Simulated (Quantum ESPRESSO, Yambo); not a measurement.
An input for Yambo 5.3.0 (TlCl (Fm-3m)):

```
HF_and_locXC
gw0
dyson
cohsex
em1s
rim_cut
RandQpts= 1000000
RandGvec= 1 RL
EXXRLvcs= 54 Ry
VXCRLvcs= 216 Ry
Chimod= "HARTREE"
% BndsRnXs
 1 | 184 |
%
NGsBlkXs= 10.5 Ry
% LongDrXs
 1 | 1 | 1 |
%
% GbndRnge
 1 | 184 |
%
DysSolver= "n"
ExtendOut
% QPkrange
 3 | 3 | 9 | 12 |
 1 | 1 | 9 | 12 |
%
```

```sh
OMP_NUM_THREADS=1 mpirun -n 4 yambo -F gw4.in -J gw4 -C gw4 > gw4.log
```

The stored states that it reads are on a 4×4×4 mesh. It takes space group Fm-3m (No. 225, cubic). The conventional cell has a = 6.439 Å, b = 6.439 Å, c = 6.439 Å, α = 90.00°, β = 90.00°, γ = 90.00°. Nearest to Tl lie 6 Cl at 3.22 Å. Cl has 6 Tl at 3.22 Å nearest. Farther neighbours and most contacts between anions are not listed.

Q: Estimate wall time and host memory on 4 MPI ranks of Arm Neoverse V1, shared host.

It took 67 s; on shared hardware allow 33 s to 2.2 min. Peak host memory was 1.5 GiB.

The screening grows as filled bands × empty bands × pairs of k points, times the square of the screening basis for the matrix.

[Paths, hosts, dates, memory and timing lines, banners, echoed tables and standing remarks are left out of the program output.]

[Logs are printed without paths, hosts, clocks, repeated set-up lines and the standing remarks that a program may print on its own settings, such as how far it seeks lower states.]

[Runs of the session that timed out or met a known fault of the program may be left out.]

[Hosts, paths, dates, database ids (printed as entryN), source tags and the programs' standing remarks are cut or masked in the printed files.]

[This study's Quantum ESPRESSO runs used version 7.5.]
